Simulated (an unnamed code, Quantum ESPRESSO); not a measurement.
# K2Te (Fm-3m): third-order response, part 3 of 3

Wanted: vibrational spectra of K2Te (Fm-3m) from linear and non-linear response.

Quantum ESPRESSO 8.0 development, patched; DFT LDA, scalar-relativistic, plane waves, PseudoDojo norm-conserving pseudopotentials.

So far. Step 6 (Zone-centre analysis): The rule moves no optical mode by more than 0.1 cm⁻¹. Step 8 (Modes along a direction of q (1 0 0)): The field moves one mode, from 115 to 145 cm⁻¹; the others stay.

The database entry behind the starting cell differs from later determinations by our own check (0.1 to 0.3 % short, probably kX units), so it need not match the best structure at ambient conditions.

**9. Cross-check with the unnamed code**

The same cell goes through another code at the same cutoff. The files are of one family, but the unnamed code's library holds files of its own making for some heavy elements, so those for Te may differ. Its k mesh is centred on Γ.

This step: DFT LDA, scalar-relativistic, plane waves, norm-conserving pseudopotentials of its library (PseudoDojo's, some remade) (unnamed code).

Input file input.yaml:

```yaml
crystal:
  lattice:
    - [-3.9614327789, 0.0, 3.9614327789]
    - [0.0, 3.9614327789, 3.9614327789]
    - [-3.9614327789, 3.9614327789, 0.0]
  atoms:
    - { symbol: K, position: [0.75, 0.75, 0.75] }
    - { symbol: K, position: [0.25, 0.25, 0.25] }
    - { symbol: Te, position: [0.0, 0.0, 0.0] }
kpoints:
  mp_grid: { grid: [6, 6, 6] }
hamiltonian:
  xc: lda
  pseudopotentials: { kind: nc, accuracy: standard }
scf:
  occupations: { method: fixed }
output:
  eigenvalues: true
basis:
  ecutwfc: 1115.667
phonons:
  method: dfpt
  dielectric: true
  rigid_motions: translations
  raman: true
```

Launch:

```bash
$ dft run input.yaml --threads 4 --pin off --max-ram 16384MiB --backend cpu --events-out ev --progress --plain --runs-dir out
```

Output:

```text
Warning: basis.ecutwfc = 1115.667 eV is below the records' recommended 1120 eV, and the density's cutoff is lower with it unless basis.ecutrho_ratio is high enough to keep the records' density cutoff: compare with a run at a higher cutoff
Engine: dft, aarch64-unknown-linux-gnu
Pseudopotentials: kind: nc
Pseudopotential: K, nc, valence charge 9, recommended cutoff 979.609905 eV (normal), K.nc.paw (PseudoDojo's, or run here from an input of PseudoDojo's; its table is named by hamiltonian.pseudopotentials.accuracy)
Pseudopotential: Te, nc, valence charge 16, recommended cutoff 1120 eV (normal), Te.nc.paw (PseudoDojo's, or run here from an input of PseudoDojo's; its table is named by hamiltonian.pseudopotentials.accuracy)
Functional definition: SPW92
  exchange = slater_x
  correlation = pw_c
Crystal: 3 atoms, lattice volume = 124.333 Å³
Basis set: ecut = 1115.667 eV, 10489 PW (Γ), exchange–correlation on 128×128×128 points (8 copies of the dense FFT grid, shifted against one another)
Bands: 21, of which v1, the nominal top of the filled ones, is band 17 counted from 1 (16 counted from 0)
Symmetry: 48 space group operations
k-points: 46 of 216 (irreducible under 4 space group operations, time reversal used)
Non-local potential: K, projectors of the file, l = 0: 2, l = 1: 2, l = 2: 2
Non-local potential: Te, projectors of the file, l = 0: 3, l = 1: 2, l = 2: 2, l = 3: 2
Initial density: superposition of atomic densities (chi_scale 0.1, normalization cell, long waves kept (reshape's long-wave potential 0.00 eV rms))
Initial wavefunctions: pseudopotential atomic-orbital guess
Functional: x = slater, c = lda
SCF iter   1: F=—  HF=-4477.620138 eV  |F-HF|=—  |Δ(HF+E_count)|=         —  Δρ=3.40e-2  dr2=2.13e0  ethr=3.10e-3  ⟨swp⟩=7.0  Hψ=4480  notcnv=0  defer=71
preconditioner: auto → none  [insulator: Δε(μ)=1.742 eV  Ē_g=13.703 eV  n_scr=14 (ndim 8)  ℏωp=14.9 eV  f_vac=0.022  ε∞_Penn≈2.2]
SCF iter   2: F=—  HF=-4476.762967 eV  |F-HF|=—  |Δ(HF+E_count)|=   8.57e-1  Δρ=8.65e-3  dr2=1.99e-1  ethr=3.10e-3  ⟨swp⟩=4.2  Hψ=2583  notcnv=0  defer=72
SCF iter   3: F=—  HF=-4476.715955 eV  |F-HF|=—  |Δ(HF+E_count)|=   4.70e-2  Δρ=4.12e-3  dr2=2.42e-2  ethr=5.85e-4  ⟨swp⟩=2.8  Hψ=1295  notcnv=0  defer=84
SCF iter   4: F=—  HF=-4476.712580 eV  |F-HF|=—  |Δ(HF+E_count)|=   3.38e-3  Δρ=1.11e-3  dr2=2.39e-3  ethr=7.11e-5  ⟨swp⟩=2.0  Hψ=1119  notcnv=0  defer=87
SCF iter   5: F=—  HF=-4476.712487 eV  |F-HF|=—  |Δ(HF+E_count)|=   9.22e-5  Δρ=2.01e-4  dr2=4.32e-5  ethr=7.03e-6  ⟨swp⟩=3.3  Hψ=1876  notcnv=0  defer=89
SCF iter   6: F=—  HF=-4476.712495 eV  |F-HF|=—  |Δ(HF+E_count)|=   7.55e-6  Δρ=3.98e-5  dr2=1.24e-6  ethr=1.27e-7  ⟨swp⟩=2.3  Hψ=1343  notcnv=0  defer=87
SCF iter   7: F=—  HF=-4476.712199 eV  |F-HF|=—  |Δ(HF+E_count)|=   2.96e-4  Δρ=8.25e-6  dr2=3.18e-8  ethr=3.65e-9  ⟨swp⟩=2.0  Hψ=1748  notcnv=0  defer=80
SCF iter   8: F=—  HF=-4476.712199 eV  |F-HF|=—  |Δ(HF+E_count)|=   1.27e-9  Δρ=1.12e-6  dr2=5.48e-10  ethr=9.36e-11  ⟨swp⟩=2.4  Hψ=1767  notcnv=0  defer=80
SCF iter   9: F=-4476.712199 eV  HF=-4476.712199 eV  |F-HF|=4.55e-12  |Δ(HF+E_count)|=  8.37e-11  Δρ=6.79e-8  dr2=6.96e-12  ethr=1.00e-12  ⟨swp⟩=17.7  Hψ=9785  notcnv=0
SCF 1 converged in 9 iterations: F = -4476.712199 eV  dr2 = 6.96e-12
NSCF: frozen V_eff on 3 k-points
DFPT response loops at Γ: preconditioner auto → none (the input reference at scf.mixing.eps_inf says where Resta's filter doesn't serve); β = 0.50; Broyden in place of MSR1
── the response to a field inside a basis, on 6×6×6 k-points: an SCF that follows is theirs, and a resumed run solves both again ──
Bands: 18, of which v1, the nominal top of the filled ones, is band 17 counted from 1 (16 counted from 0)
k-points: 28
Initial density: handed on by an earlier stage of this run
Initial wavefunctions: pseudopotential atomic-orbital guess (no wavefunctions were taken with the density)
Eigensolver: Dense (28 Hₖ)
SCF iter   1: F=—  HF=-4476.705742 eV  |F-HF|=—  |Δ(HF+E_count)|=         —  Δρ=5.34e-5  dr2=4.85e-7  ethr=1.00e-1
preconditioner: auto → none  [insulator: Δε(μ)=2.224 eV  Ē_g=12.099 eV  n_scr=14 (ndim 8)  ℏωp=14.9 eV  f_vac=0.165  ε∞_Penn≈2.5]
SCF iter   2: F=—  HF=-4476.705742 eV  |F-HF|=—  |Δ(HF+E_count)|=   5.62e-8  Δρ=2.58e-5  dr2=9.15e-8  ethr=1.43e-9
SCF iter   3: F=—  HF=-4476.705742 eV  |F-HF|=—  |Δ(HF+E_count)|=   4.34e-8  Δρ=3.27e-6  dr2=5.15e-9  ethr=2.69e-10
SCF iter   4: F=—  HF=-4476.705742 eV  |F-HF|=—  |Δ(HF+E_count)|=  4.67e-10  Δρ=6.56e-7  dr2=3.89e-10  ethr=1.51e-11
SCF iter   5: F=-4476.705742 eV  HF=-4476.705742 eV  |F-HF|=5.46e-12  |Δ(HF+E_count)|=  7.46e-11  Δρ=1.08e-7  dr2=7.95e-12  ethr=1.14e-12
SCF 1 converged in 5 iterations: F = -4476.705742 eV  dr2 = 7.95e-12
DFPT response loops at Γ: mixed as the last ones told, above
DFPT response loops at Γ: mixed as the last ones told, above
SCF converged after 9 iterations
Free energy (F): -4476.712199 eV
Harris-Foulkes:  -4476.712199 eV  (|F-HF|=4.55e-12)
Internal energy: -4476.712199 eV  (E = F + TS)
E sigma→0 (E₀):  -4476.712199 eV
Fermi energy:    2.973014 eV
--- Per-component energies (eV) ---
  E_band       = -528.395555
  E_kinetic    = 2102.706163
  E_local      = -4068.649229  (includes V_loc(G=0)·N_el)
  E_nonlocal   = -550.032226
  E_hartree    = 1358.854648
  E_xc         = -997.830422
  E_vxc        = -730.129675  (∫ρ·V_xc dr)
  E_ewald      = -2321.761132
  E_smearing   = -0.000000  (= −TS)
  E_closure    = 0.000000  (closes the sum)
  Σ components = -4476.712199   (vs F -4476.712199, Δ=0.00e0)
--- Band table (eV; the first three rows and the last of 46) ---
  k-point 0: bands = [... 13 lower, -5.7277, 2.8694, 2.8694, 2.8694, 5.1210, 7.8420, 7.8420, 9.7067]
  k-point 1: bands = [... 13 lower, -5.6806, 2.6000, 2.8929, 2.8929, 5.7057, 7.8370, 7.8370, 9.3030]
  k-point 2: bands = [... 13 lower, -5.5882, 2.2725, 2.9394, 2.9394, 6.6261, 7.8862, 7.8862, 8.2288]
  k-point 45: bands = [... 13 lower, -5.4914, 2.0662, 2.9663, 2.9663, 5.9549, 7.2449, 8.8916, 9.6567]
--- Phonons (Γ-DFPT): 2 representative perturbations + reference, on 46 of 216 k-points (Σ response iterations 8) ---
  k mesh reduced under 4 symmetry operations, with k and −k counted as one. Each operation leaves every solved perturbation unchanged. A smaller set is not considered because the run solves the response to a homogeneous field
  ASR residual: 1.960e-4 → 0.000e0 eV/Å²; symmetrization residual: 4.338e-6 eV/Å²
  ASR residual per site (eV/Å²): 1.96e-4 1.96e-4 6.90e-5
  Γ frequencies (cm⁻¹): 0.00 0.00 0.00 114.74 114.74 114.74 117.56 117.56 117.56
  ε∞ (high-frequency dielectric tensor):
        3.611768    -0.000000     0.000000
       -0.000000     3.611768    -0.000000
        0.000000    -0.000000     3.611768
  ε⁰ (static dielectric tensor: ions relaxed, cell fixed):
        5.753155     0.000000    -0.000000
        0.000000     5.753155    -0.000000
       -0.000000    -0.000000     5.753155
  ε⁰ − ε∞ (ionic part):
        2.141388     0.000000    -0.000000
        0.000000     2.141388    -0.000000
       -0.000000    -0.000000     2.141388
  softest optical mode at Γ: 114.74 cm⁻¹; the repairs (sum rule, projections) moved no ω² at Γ by more than (1.28 cm⁻¹)²
  Born effective charges Z* (e; rows j = field, columns β = displacement):
    site 0:
         0.92921    0.00000   -0.00000
        -0.00000    0.92921   -0.00000
        -0.00000    0.00000    0.92921
    site 1:
         0.92921    0.00000   -0.00000
         0.00000    0.92921   -0.00000
         0.00000    0.00000    0.92921
    site 2:
        -1.85841   -0.00000    0.00000
         0.00000   -1.85841    0.00000
         0.00000   -0.00000   -1.85841
  Z* charge neutrality: 2.744e-4 e pre-enforcement
  solved inside a basis spanned on kpoints, on 6×6×6 k-points transformed towards the longest dipole: ε∞ is read to err by 8.7e-3, Z* by 1.7e-2 e (field_mesh: kpoints solves on kpoints); Z* is corrected for what the basis lacks
  Raman tensors (in the event stream and the table raman_tensors.tsv): an entry may err by 1.5e-2 Å², one of the second-order susceptibility by 8.8e-20 pm/V (basis, points and sum rule); their sum over the sites missed zero by 5.921e-16 Å² ahead of its enforcement
  optical modes at Γ without the LO–TO term, one row a degenerate level:
      ω (cm⁻¹)  modes    IR ((D/Å)²/amu)  static Raman (Å⁴/amu)  depolarisation
        114.74      3             4.9302                 0.0000               —
        117.56      3             0.0000                 0.0217           0.750
  optical modes at Γ + LO–TO along q̂ = [1.0000, 0.0000, 0.0000]:
      ω (cm⁻¹)  modes    IR ((D/Å)²/amu)  static Raman (Å⁴/amu)  depolarisation
        114.74      2             3.2868                 0.0000               —
        117.56      3             0.0000                 0.0217           0.750
        144.81      1             1.6434                 0.0000               —
  optical modes at Γ + LO–TO along q̂ = [0.0000, 1.0000, 0.0000]:
      ω (cm⁻¹)  modes    IR ((D/Å)²/amu)  static Raman (Å⁴/amu)  depolarisation
        114.74      2             3.2868                 0.0000               —
        117.56      3             0.0000                 0.0217           0.750
        144.81      1             1.6434                 0.0000               —
  optical modes at Γ + LO–TO along q̂ = [0.0000, 0.0000, 1.0000]:
      ω (cm⁻¹)  modes    IR ((D/Å)²/amu)  static Raman (Å⁴/amu)  depolarisation
        114.74      2             3.2868                 0.0000               —
        117.56      3             0.0000                 0.0217           0.750
        144.81      1             1.6434                 0.0000               —
```

Wall time 5.5 min (4 threads of Arm Neoverse V1, shared host); peak memory 3.2 GiB; 22 min of CPU time.

Numbers from this step:

```yaml
sum_rule_residual_before_enforcement: 1.96e-4 eV/Å²
miss_of_the_charge_sum_rule: 2.74e-4 e
estimated_error_of_the_dielectric_tensor: 0.008727
estimated_error_of_the_born_charges: 0.01734 e
lowest_optical_zone_centre_mode: 114.7 cm⁻¹
mean_high_frequency_dielectric_constant: 3.612
largest_born_charge_in_size_third_of_the_trace: 1.858 e
mean_static_dielectric_constant: 5.753
```

Transverse modes. Infrared lines, with heights relative to the strongest:

```csv
position (cm⁻¹),label,"IR intensity ((D/Å)²/amu), degenerate modes summed, relative"
115,T1u,100
118,T2g,0.0
```

Activity x (w_L - w)^4 (n + 1)/w, 532 nm, 300 K. Raman lines, with heights relative to the strongest:

```csv
position (cm⁻¹),label,"Stokes intensity, strongest 100"
115,T1u,0.0
118,T2g,100
```

**10. Side by side: QE PseudoDojo and the unnamed code, library NC**

Worked out from the results:

* root-mean-square difference: 0.04 cm⁻¹
* largest difference: 0.04 cm⁻¹

Frequencies side by side, by row:

```csv
q (reciprocal lattice),mode,QE PseudoDojo (cm⁻¹),"unnamed code, library NC (cm⁻¹)"
0 0 0,1,0,0
0 0 0,2,0,0
0 0 0,3,0,0
0 0 0,4,114.8,114.7
0 0 0,5,114.8,114.7
0 0 0,6,114.8,114.7
0 0 0,7,117.6,117.6
0 0 0,8,117.6,117.6
0 0 0,9,117.6,117.6
```

The two runs side by side. Further quantities:

```csv
quantity,QE PseudoDojo,"unnamed code, library NC"
mean ε∞,3.615,3.612
"largest Born charge in size (e; the first before, the second after the charge sum rule)",1.859,1.858
summed IR intensity ((D/Å)²/amu),4.93,4.93
summed Raman activity (Å⁴/amu),0.02,0.02
```

At the zone centre the largest difference (acoustic modes at Γ apart) is 0.03 % of the highest mode.

**11. Summary of results**

| Item | Value |
| --- | --- |
| space group after relaxation | Fm-3m |
| volume per atom | 41.4 Å³ |
| gap on the k-mesh | 2.15 eV |
| highest optical zone-centre mode (no LO-TO term) | 117.6 cm⁻¹ |
| lowest optical zone-centre mode | 114.8 cm⁻¹ |
| highest mode moved by the LO-TO term | 144.8 cm⁻¹ |
| mean high-frequency dielectric constant | 3.61 |
| largest Born charge in size (third of the trace) | 1.86 e |
| mean static dielectric constant | 5.75 |
| imaginary optical modes at the zone centre (no q mesh in this session) | none |
| largest difference from the unnamed code, library NC | 0.04 cm⁻¹ |

In words: The largest Raman activity of K2Te (Fm-3m) lies at 118 cm⁻¹ and the strongest infrared line at 115 cm⁻¹ (transverse modes). At the LDA level the optical modes of K2Te (Fm-3m) at the zone centre (no LO-TO term) run from 115 to 118 cm⁻¹. Along the directions run, the highest mode that the macroscopic field moves lies at 145 cm⁻¹. Lattice motion raises the mean dielectric constant from 3.615 to 5.755. The Raman intensities rest on static tensors of the transverse modes; green light lies near or above this gap, where resonance changes them. The Born charge of K is 0.9288 e against a formal charge of +1, close to the ionic value. Of the 6 optical modes, 3 are infrared active alone and 3 are Raman active alone; inversion symmetry keeps the two sets apart. QE PseudoDojo and the unnamed code, library NC agree to 0.04 cm⁻¹ (0.03 % of the highest mode compared) on all solved modes but the acoustic ones at Γ, without the LO-TO term. These are harmonic frequencies at zero temperature: anharmonic shifts and linewidths and thermal expansion are left out. Spin-orbit coupling is left out, which can matter for the heavy elements here. The total energies of the two programs lie far apart, so at least one potential file in the unnamed code's library differs from the published one read by the first program. The build is a development version in which the Raman tensors of release 7.5 are mended; dynmat.x leaves out the electro-optic term of LO lines.

[Host names and launcher messages were left out of these logs when they were recorded.]

[Logs are printed without paths, hosts, clocks, repeated set-up lines and the standing remarks that a program may print on its own settings, such as how far it seeks lower states.]

[Hosts, paths, dates, database ids (printed as entryN), source tags and the programs' standing remarks are cut or masked in the printed files.]
